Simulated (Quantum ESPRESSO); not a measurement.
Records of electronic-structure calculations.

**Fixed-spin-moment curve of CrTe2**

It takes space group P-3m1 (No. 164, trigonal). The conventional cell has a = 3.863 Å, b = 3.863 Å, c = 6.200 Å, α = 90.00°, β = 90.00°, γ = 120.00°. Nearest to Cr lie 6 Te at 2.71 Å. Nearest to Te lie 3 Cr at 2.71 Å. Farther neighbours and most contacts between anions are not listed.

| Item | Value |
| --- | --- |
| method | PBEsol; plane waves with GBRV 1.5 PBEsol potentials, no spin-orbit coupling (and 1 further level or step) |
| program | Quantum ESPRESSO 7.5 |
| settings of one run | GBRV 1.5 PBEsol, potential files Cr: cr_pbesol_v1.5.uspp.F.UPF, Te: te_pbesol_v1.uspp.F.UPF, cutoff 544.23 eV, 6×6×6 k-mesh, 22 bands, fermi-dirac occupations, smearing width 0.05 eV, collinear spin, SCF threshold 6.00e-9, starting moments 3 0 0 μB |
| cost | 8 runs, 8.3 min in all on 2 MPI ranks of Intel Xeon Platinum 8259CL at 2.50GHz (Skylake/Cascade Lake), shared host (the runs of this entry) |
| notes | The run is spin-polarised, with a total moment of 2.46 μB a cell (absolute 3.50). The cell holds one seeded atom, so opposed orders, which may lie lower, cannot form in it. |
| moment of the free run | 2.46 μB a cell |
| energy at zero total moment | 879 meV a cell over the lowest |
| ΔE/ΔM² from the lowest point to 2.77 and to 2.21 μB | 259 and 416 meV/μB² |

At zero total moment the site moments vanish, so the 879 meV a cell is the energy of forming them. The points show one minimum alone.

[Hosts, paths, dates, database ids (printed as entryN), source tags and the programs' standing remarks are cut or masked in the printed files.]

[Where a cell is said to come from a database of computed structures, the database is the Materials Project.]
